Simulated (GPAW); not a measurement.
Computed results, one entry a study.

## How KZnF3 absorbs and reflects light

Symmetry: Pm-3m, No. 221, cubic system. Conventional cell: a = 4.050 Å, b = 4.050 Å, c = 4.050 Å, α = 90.00°, β = 90.00°, γ = 90.00°. Zn has 6 F at 2.02 Å nearest. Nearest to K lie 12 F at 2.86 Å. F has 2 Zn at 2.02 Å and 4 K at 2.86 Å nearest. Farther neighbours and most contacts between anions are not listed.

```
method                                                                                           : DFT, LDA, plane-wave PAW (GPAW data sets), scalar-relativistic, RPA, optical limit (and 2 further levels or steps)
program                                                                                          : GPAW 26.7.0
settings of one run                                                                              : response mesh 8×8×8, line width 0.15 eV, local field cutoff 50 eV, cutoff 500 eV, RPA kernel
cost                                                                                             : 3 runs, 83 s in all on 1 thread of Arm Neoverse V2, shared host (the runs of this entry)
notes                                                                                            : In this version of GPAW the matrix elements of the optical limit are incomplete, which can lower ε − 1 by up to a tenth where first-row anions or d states rule, and shift it by more in d metals. Excitons and phonon-assisted transitions are missing; LDA gaps are as a rule too small, which pulls the onset down and ε∞ up. Distinct maxima of Im ε, read by a parabola through the highest points, lie at 7.26 eV (1.8), 10.80 eV (1.8), 12.96 eV (2.0) and 15.21 eV (1.7).
electronic dielectric constant ε∞, mean over x, y and z (by symmetry where fewer were run) (RPA) : 2.31
main peak of Im epsilon, first axis                                                              : 13.0 eV
```

At this level (LDA, RPA) KZnF3 has ε∞ = 2.31 and n = 1.52 at 1550 nm, and Im ε peaks at 13.0 eV. On the mesh the gap is 3.56 eV and the least direct gap 5.39 eV, so on this mesh the band edges lie at different points.

[Machine, clock and banner lines and Python warnings are left out of the logs.]

[Logs are printed without paths, hosts, clocks, repeated set-up lines and the standing remarks that a program may print on its own settings, such as how far it seeks lower states.]

[Hosts, paths, dates, database ids (printed as entryN), source tags and the programs' standing remarks are cut or masked in the printed files.]
